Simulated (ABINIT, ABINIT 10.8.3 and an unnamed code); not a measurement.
# CO2 (P4_2/mnm): one GW calculation in two programs

At matched settings, how closely do two programs agree for CO2 (P4_2/mnm)?

Method: LDA and many-body steps on it, plane waves, in ABINIT 10.8.3 and the unnamed code.

### 1. Set-up

It takes space group P4_2/mnm (No. 136, tetragonal). Conventional cell: a = 4.227 Å, b = 4.227 Å, c = 4.688 Å, α = 90.00°, β = 90.00°, γ = 90.00°. Nearest to C lie 2 O at 1.17 Å. Nearest to O lie 1 C at 1.17 Å. Farther neighbours and most contacts between anions are not listed.

The cell and positions are those that the Materials Project relaxed with its own functionals (PBE, PBE+U or r2SCAN), kept fixed.

### 2. Empty states on the mesh, 2×2×2 mesh, 166 bands

This step: ABINIT 10.8.3; DFT, LDA, plane waves, norm-conserving pseudopotentials.

The sums over transitions need many empty states on a uniform mesh; this step solves for them.

run.abi

```
acell 3*1.0 Angstrom
rprim 
  4.227212790000 0.000000000000 0.000000000000
  0.000000000000 4.227212790000 0.000000000000
  0.000000000000 0.000000000000 4.687771590000
ntypat 2
znucl 6 8
natom 6
typat 1 1 2 2 2 2
xred 
  0.500000000000 0.500000000000 0.500000000000
  0.000000000000 0.000000000000 0.000000000000
  0.304826860000 0.695173140000 0.500000000000
  0.695173140000 0.304826860000 0.500000000000
  0.195173140000 0.195173140000 0.000000000000
  0.804826860000 0.804826860000 0.000000000000
pp_dirpath "pseudos"
pseudos "C.upf, O.upf"
ecut 37
ngkpt 2 2 2
nshiftk 1
shiftk 0 0 0
kptopt 1
chksymbreak 0
iscf -2
irdden 1
istwfk *1
nband 166
nbdbuf 14
tolwfr 1e-09
nstep 60
prtvol 0
indata_prefix "in"
outdata_prefix "out"
tmpdata_prefix "tmp"
```

Launch:

```console
$ OMP_NUM_THREADS=1 mpirun -n 4 abinit run.abi > log
```

Numbers of over 12 decimals in the logs are rounded to 6 here.

Log:

```text
.Version 10.8.3 of ABINIT. v10.8.2 released Aug 2026.

 Symmetries : space group P4_2/m n m (#136); Bravais tP (primitive tetrag.)
[... echo of the input left out ...]
== DATASET  1 ==================================================================
-   mpi_nproc: 4, omp_nthreads: 1 (-1 if OMP is not activated)

--- !DatasetInfo
iteration_state: {dtset: 1, }
dimensions: {natom: 6, nkpt: 6, mband: 166, nsppol: 1, nspinor: 1, nspden: 1, mpw: 6088, }
cutoff_energies: {ecut:  37.0, pawecutdg:  -1.0, }
[...]
2.62740    2.64346    2.65171    2.66574    2.66796    2.67507    2.68829    2.68829
   2.69934    2.81110    2.81110    2.86666    2.87318    2.87325    2.89562    2.89618
   2.89687    2.91556    2.91650    2.91724    2.92102    2.93347
 prteigrs : prtvol=0 or 1, do not print more k-points.

== END DATASET(S) ==============================================================
================================================================================

 -outvars: echo values of variables after computation  --------
            nband         166
             nkpt           6
          spgroup         136
 [... the other variables as echoed above ...]

 Calculation completed.
```

Wall time 62 s (4 MPI ranks of Arm Neoverse V2, shared host); peak memory 0.39 GiB.

Numbers from this step:

```
gap                                                           : 6.325 eV
k of the valence top                                          : 0.5, 0.5, 0.5
k of the conduction bottom                                    : 0, 0, 0
least direct gap                                              : 6.811 eV
k points computed                                             : 6
lowest point of the top converged band, above the valence top : 76.5949 eV
```

On this mesh the gap is 6.325 eV.

The density comes from a self-consistent run that is not shown.

### 3. Screening, 2×2×2 mesh, 71 bands, screening to 114.3 eV

The RPA dielectric matrix is built and inverted for each q.

This step: RPA screening on LDA, plane waves, norm-conserving pseudopotentials.

Changes to run.abi since step 2:

```diff
@@ -24,10 +24,11 @@
 chksymbreak 0
-iscf -2
-irdden 1
 istwfk *1
-nband 166
-nbdbuf 14
-tolwfr 1e-09
-nstep 60
-prtvol 0
+occopt 1
+irdwfk 1
+optdriver 3
+nband 71
+ecuteps 4.2
+inclvkb 2
+awtr 1
+symchi 1
 indata_prefix "in"
```

Log:

```text
.Version 10.8.3 of ABINIT. v10.8.2 released Aug 2026.

 Symmetries : space group P4_2/m n m (#136); Bravais tP (primitive tetrag.)
[... echo of the input left out ...]
== DATASET  1 ==================================================================
-   mpi_nproc: 4, omp_nthreads: 1 (-1 if OMP is not activated)

--- !DatasetInfo
iteration_state: {dtset: 1, }
dimensions: {natom: 6, nkpt: 6, mband: 71, nsppol: 1, nspinor: 1, nspden: 1, mpw: 6088, }
cutoff_energies: {ecut:  37.0, pawecutdg:  -1.0, }
electrons: {nelect:   3.20000000E+01, charge:   0.00000000E+00, occopt:   1.00000000E+00, tsmear:   1.00000000E-02, }

 SCREENING: Calculation of the susceptibility and dielectric matrices

 Based on a program developped by R.W. Godby, V. Olevano, G. Onida, and L. Reining.
 Incorporated in ABINIT by V. Olevano, G.-M. Rignanese, and M. Torrent.
.Using double precision arithmetic ; gwpc =  8

[... cell and pseudopotentials left out ...]
--------------------------------------------------------------------------------

 ==== K-mesh for the wavefunctions ====
 Number of points in the irreducible wedge :     6
[... list of points left out ...]
 Together with 16 symmetry operations and time-reversal symmetry
 yields     8 points in the full Brillouin Zone.

 ==== Q-mesh for the screening function ====
 Number of points in the irreducible wedge :     6
[... list of points left out ...]
 Together with 16 symmetry operations and time-reversal symmetry
 yields     8 points in the full Brillouin Zone.

 setmesh: FFT mesh size selected  =    30x   30x   36
          total number of points  =        32400

 vcoul_init : cutoff-mode = AUXILIARY_FUNCTION
 q-points for optical limit:   1
     1)      0.000010    0.000020    0.000030

- screening: taking advantage of time-reversal symmetry
- Maximum band index for partially occupied states nbvw = 16
- Remaining bands to be divided among processors   nbcw = 55
- Number of bands treated by each node ~13

 Number of electrons calculated from density =   32.0000; Expected =   32.0000
 average of density, n =  0.056608
 r_s =    1.6156
 omega_plasma =   22.9506 [eV]

 calculating chi0 at frequencies [eV] :
  1    0.000000E+00    0.000000E+00
  2    0.000000E+00    2.295065E+01

--------------------------------------------------------------------------------
  q-point number  1        q = ( 0.000000, 0.000000, 0.000000) [r.l.u.]
--------------------------------------------------------------------------------
[... chi0 elements left out ...]
 For q-point:  0.000010 0.000020 0.000030
  dielectric constant =   1.8751
  dielectric constant without local fields =   2.2716

  Average fulfillment of the sum rule on Im[epsilon] for q-point    1 :     43.59  [%]
[... wings left out ...]
  q-point number  2        q = ( 0.500000, 0.000000, 0.000000) [r.l.u.]
--------------------------------------------------------------------------------
[... chi0 elements left out ...]
  Average fulfillment of the sum rule on Im[epsilon] for q-point    2 :     53.06  [%]

 [... 4 further q-points ...]
```

Elapsed: 9.6 s, on 4 MPI ranks; peak memory 0.86 GiB.

Numbers from this step:

```yaml
eps_infinity_with_local_fields_on_this_mesh_along_the_program_s_q_direction: 1.875
the_same_without_local_fields: 2.272
plasma_frequency: 22.95 eV
plane_waves_in_the_screening_matrix: 237
```

Local fields lower ε∞ by 17 %. On a Γ-centred mesh this coarse the value itself is usually too large, while a short band sum pulls it down.

### 4. ABINIT, norm-conserving, Godby-Needs plasmon pole

The self-energy is evaluated for the states that the input lists, and the levels follow from it, in one-shot runs by the linearised quasiparticle equation.

This step: G0W0 on LDA, plane waves, norm-conserving pseudopotentials.

Changes to run.abi since step 3:

```diff
@@ -27,8 +27,17 @@
 irdwfk 1
-optdriver 3
+optdriver 4
 nband 71
+gwcalctyp 0
+ecutsigx 37
+symsigma 1
+nkptgw 2
+kptgw 
+  0.5000000000 0.5000000000 0.5000000000
+  0.0000000000 0.0000000000 0.0000000000
+bdgw 
+  15 18
+  15 18
 ecuteps 4.2
-inclvkb 2
-awtr 1
-symchi 1
+irdscr 1
+ppmodel 1
 indata_prefix "in"
```

Log:

```text
.Version 10.8.3 of ABINIT. v10.8.2 released Aug 2026.

 Symmetries : space group P4_2/m n m (#136); Bravais tP (primitive tetrag.)
[... echo of the input left out ...]
== DATASET  1 ==================================================================
-   mpi_nproc: 4, omp_nthreads: 1 (-1 if OMP is not activated)

--- !DatasetInfo
iteration_state: {dtset: 1, }
dimensions: {natom: 6, nkpt: 6, mband: 71, nsppol: 1, nspinor: 1, nspden: 1, mpw: 6088, }
cutoff_energies: {ecut:  37.0, pawecutdg:  -1.0, }
electrons: {nelect:   3.20000000E+01, charge:   0.00000000E+00, occopt:   1.00000000E+00, tsmear:   1.00000000E-02, }

 SIGMA: Calculation of the GW corrections

 Based on a program developped by R.W. Godby, V. Olevano, G. Onida, and L. Reining.
 Incorporated in ABINIT by V. Olevano, G.-M. Rignanese, and M. Torrent.
.Using double precision arithmetic ; gwpc =  8

[... cell and pseudopotentials left out ...]
--------------------------------------------------------------------------------

 ==== K-mesh for the wavefunctions ====
 Number of points in the irreducible wedge :     6
[... list of points left out ...]
 Together with 16 symmetry operations and time-reversal symmetry
 yields     8 points in the full Brillouin Zone.

 ==== Q-mesh for screening function ====
 Number of points in the irreducible wedge :     6
[... list of points left out ...]
 Together with 16 symmetry operations and time-reversal symmetry
 yields     8 points in the full Brillouin Zone.

 vcoul_init : cutoff-mode = AUXILIARY_FUNCTION
 q-points for optical limit:   1
     1)      0.000010    0.000020    0.000030
 setmesh: FFT mesh size selected  =    48x   48x   54
          total number of points  =       124416

 Number of electrons calculated from density =   32.0000; Expected =   32.0000
 average of density, n =  0.056608
 r_s =    1.6156
 omega_plasma =   22.9506 [eV]

 === KS Band Gaps ===
  >>>> For spin  1
   Minimum direct gap =   6.8109 [eV], located at k-point      :   0.0000  0.0000  0.0000
   Fundamental gap    =   6.3247 [eV], Top of valence bands at :   0.5000  0.5000  0.5000
                                       Bottom of conduction at :   0.0000  0.0000  0.0000
 SIGMA fundamental parameters:
 PLASMON POLE MODEL  1
 number of plane-waves for SigmaX                 6085
 number of plane-waves for SigmaC and W            237
 number of plane-waves for wavefunctions          6085
 number of bands                                    71
 number of independent spin polarizations            1
 number of spinorial components                      1
 number of k-points in IBZ                           6
 number of q-points in IBZ                           6
 number of symmetry operations                      16
 number of k-points in BZ                            8
 number of q-points in BZ                            8
 number of frequencies for dSigma/dE                 9
 frequency step for dSigma/dE [eV]                0.25
 number of omega for Sigma on real axis              0
 max omega for Sigma on real axis  [eV]           0.00
 zcut for avoiding poles [eV]                     0.10

 EPSILON^-1 parameters (SCR file):
 dimension of the eps^-1 matrix on file            237
 dimension of the eps^-1 matrix used               237
 number of plane-waves for wavefunctions          6085
 number of bands                                    71
 number of q-points in IBZ                           6
 number of frequencies                               2
 number of real frequencies                          1
 number of imag frequencies                          1

 matrix elements of self-energy operator (all in [eV])

 Perturbative Calculation

--- !SelfEnergy_ee
iteration_state: {dtset: 1, }
kpoint     : [   0.500,    0.500,    0.500, ]
spin       : 1
KS_gap     :    7.549
QP_gap     :   12.671
Delta_QP_KS:    5.122
data: !SigmaeeData |
     Band     E0 <VxcDFT>   SigX SigC(E0)      Z dSigC/dE  Sig(E)    E-E0       E
       15  -3.443 -19.940 -25.029   3.209   0.827  -0.209 -21.495  -1.555  -4.998
       16  -3.443 -19.940 -25.029   3.209   0.827  -0.209 -21.495  -1.555  -4.998
       17   4.107 -15.387  -9.238  -1.989   0.857  -0.166 -11.820   3.567   7.674
       18   4.107 -15.387  -9.238  -1.989   0.857  -0.166 -11.820   3.567   7.674

--- !SelfEnergy_ee
iteration_state: {dtset: 1, }
kpoint     : [   0.000,    0.000,    0.000, ]
spin       : 1
KS_gap     :    6.811
QP_gap     :   10.692
Delta_QP_KS:    3.881
data: !SigmaeeData |
     Band     E0 <VxcDFT>   SigX SigC(E0)      Z dSigC/dE  Sig(E)    E-E0       E
       15  -3.929 -19.297 -24.471   3.216   0.829  -0.207 -20.920  -1.622  -5.551
       16  -3.929 -19.297 -24.471   3.216   0.829  -0.207 -20.920  -1.622  -5.551
       17   2.882 -10.698  -5.594  -2.556   0.887  -0.128  -8.439   2.259   5.140
       18   3.900 -16.175 -10.078  -1.743   0.853  -0.173 -12.463   3.712   7.612

== END DATASET(S) ==============================================================
================================================================================

 -outvars: echo values of variables after computation  --------
           etotal      0.0000000000E+00
            nband          71
             nkpt           6
          spgroup         136
 [... the other variables as echoed above ...]

 Calculation completed.
```

Run time: 4.1 s. Hardware: 4 MPI ranks; peak memory 0.65 GiB.

This step gave:

| Property | Result |
| --- | --- |
| G0W0 gap on the points computed | 10.14 eV |
| starting gap on the mesh | 6.325 eV |
| k of the valence top | 0.5, 0.5, 0.5 |
| k of the conduction bottom | 0, 0, 0 |
| Z at the valence top | 0.827 |
| Z at the conduction bottom | 0.887 |
| least direct G0W0 gap on the computed points | 10.69 eV |

The gap on the mesh goes from 6.32 eV to 10.14 eV, a correction of +3.81 eV.

### 5. Screening, 2×2×2 mesh, 71 bands, screening to 114.3 eV

This step: RPA screening on LDA, plane waves, norm-conserving pseudopotentials.

Changes to run.abi since step 4:

```diff
@@ -27,17 +27,14 @@
 irdwfk 1
-optdriver 4
+optdriver 3
 nband 71
-gwcalctyp 0
-ecutsigx 37
-symsigma 1
-nkptgw 2
-kptgw 
-  0.5000000000 0.5000000000 0.5000000000
-  0.0000000000 0.0000000000 0.0000000000
-bdgw 
-  15 18
-  15 18
 ecuteps 4.2
-irdscr 1
-ppmodel 1
+inclvkb 2
+awtr 1
+symchi 1
+gwcalctyp 2
+nfreqre 16
+freqremax 40 eV
+nfreqim 8
+spmeth 1
+nomegasf 120
 indata_prefix "in"
```

Log:

```text
.Version 10.8.3 of ABINIT. v10.8.2 released Aug 2026.

 Symmetries : space group P4_2/m n m (#136); Bravais tP (primitive tetrag.)
[... echo of the input left out ...]
== DATASET  1 ==================================================================
-   mpi_nproc: 4, omp_nthreads: 1 (-1 if OMP is not activated)

--- !DatasetInfo
iteration_state: {dtset: 1, }
dimensions: {natom: 6, nkpt: 6, mband: 71, nsppol: 1, nspinor: 1, nspden: 1, mpw: 6088, }
cutoff_energies: {ecut:  37.0, pawecutdg:  -1.0, }
electrons: {nelect:   3.20000000E+01, charge:   0.00000000E+00, occopt:   1.00000000E+00, tsmear:   1.00000000E-02, }

 SCREENING: Calculation of the susceptibility and dielectric matrices

 Based on a program developped by R.W. Godby, V. Olevano, G. Onida, and L. Reining.
 Incorporated in ABINIT by V. Olevano, G.-M. Rignanese, and M. Torrent.
.Using double precision arithmetic ; gwpc =  8

[... cell and pseudopotentials left out ...]
--------------------------------------------------------------------------------

 ==== K-mesh for the wavefunctions ====
 Number of points in the irreducible wedge :     6
[... list of points left out ...]
 Together with 16 symmetry operations and time-reversal symmetry
 yields     8 points in the full Brillouin Zone.

 ==== Q-mesh for the screening function ====
 Number of points in the irreducible wedge :     6
[... list of points left out ...]
 Together with 16 symmetry operations and time-reversal symmetry
 yields     8 points in the full Brillouin Zone.

 setmesh: FFT mesh size selected  =    30x   30x   36
          total number of points  =        32400

 vcoul_init : cutoff-mode = AUXILIARY_FUNCTION
 q-points for optical limit:   1
     1)      0.000010    0.000020    0.000030

- screening: taking advantage of time-reversal symmetry
- Maximum band index for partially occupied states nbvw = 16
- Remaining bands to be divided among processors   nbcw = 55
- Number of bands treated by each node ~13

 Number of electrons calculated from density =   32.0000; Expected =   32.0000
 average of density, n =  0.056608
 r_s =    1.6156
 omega_plasma =   22.9506 [eV]

 calculating chi0 at frequencies [eV] :
  1    0.000000E+00    0.000000E+00
  2    2.666667E+00    0.000000E+00
  3    5.333333E+00    0.000000E+00
[...]
23    0.000000E+00    5.845131E+01
 24    0.000000E+00    8.230008E+01

--------------------------------------------------------------------------------
  q-point number  1        q = ( 0.000000, 0.000000, 0.000000) [r.l.u.]
--------------------------------------------------------------------------------
[... chi0 elements left out ...]
  [... further frequencies ...]

 No. of calculated frequencies >  15, stop printing
 For q-point:  0.000010 0.000020 0.000030
  dielectric constant =   1.8755
  dielectric constant without local fields =   2.2724

  Average fulfillment of the sum rule on Im[epsilon] for q-point    1 :     43.59  [%]
[... wings left out ...]
  q-point number  2        q = ( 0.500000, 0.000000, 0.000000) [r.l.u.]
--------------------------------------------------------------------------------
[... chi0 elements left out ...]
  [... further frequencies ...]

 No. of calculated frequencies >  15, stop printing
  Average fulfillment of the sum rule on Im[epsilon] for q-point    2 :     53.07  [%]

 [... 4 further q-points ...]
```

Elapsed: 12 s, on 4 MPI ranks; peak memory 1.1 GiB.

This step gave:

| Quantity | Value |
| --- | --- |
| ε∞ with local fields, on this mesh, along the program's q direction | 1.875 |
| the same without local fields | 2.272 |
| plasma frequency | 22.95 eV |
| plane waves in the screening matrix | 237 |

(Continued in part 2 of 2.)

[Paths, hosts, dates, memory and timing lines, banners, echoed tables and standing remarks are left out of the program output.]

[Logs are printed without paths, hosts, clocks, repeated set-up lines and the standing remarks that a program may print on its own settings, such as how far it seeks lower states.]

[Runs of the session that timed out or met a known fault of the program may be left out.]

[Hosts, paths, dates, database ids (printed as entryN), source tags and the programs' standing remarks are cut or masked in the printed files.]

[G0W0 gaps are taken among the corrected bands and points alone; a level outside them can change the order at an edge.]

[Where the unnamed code stands beside ABINIT at settings called matched, ABINIT's density can come from a denser mesh and the files from another edition; pairs whose starting gaps differed by over 0.03 eV were left out, so agreement reads better than it is.]
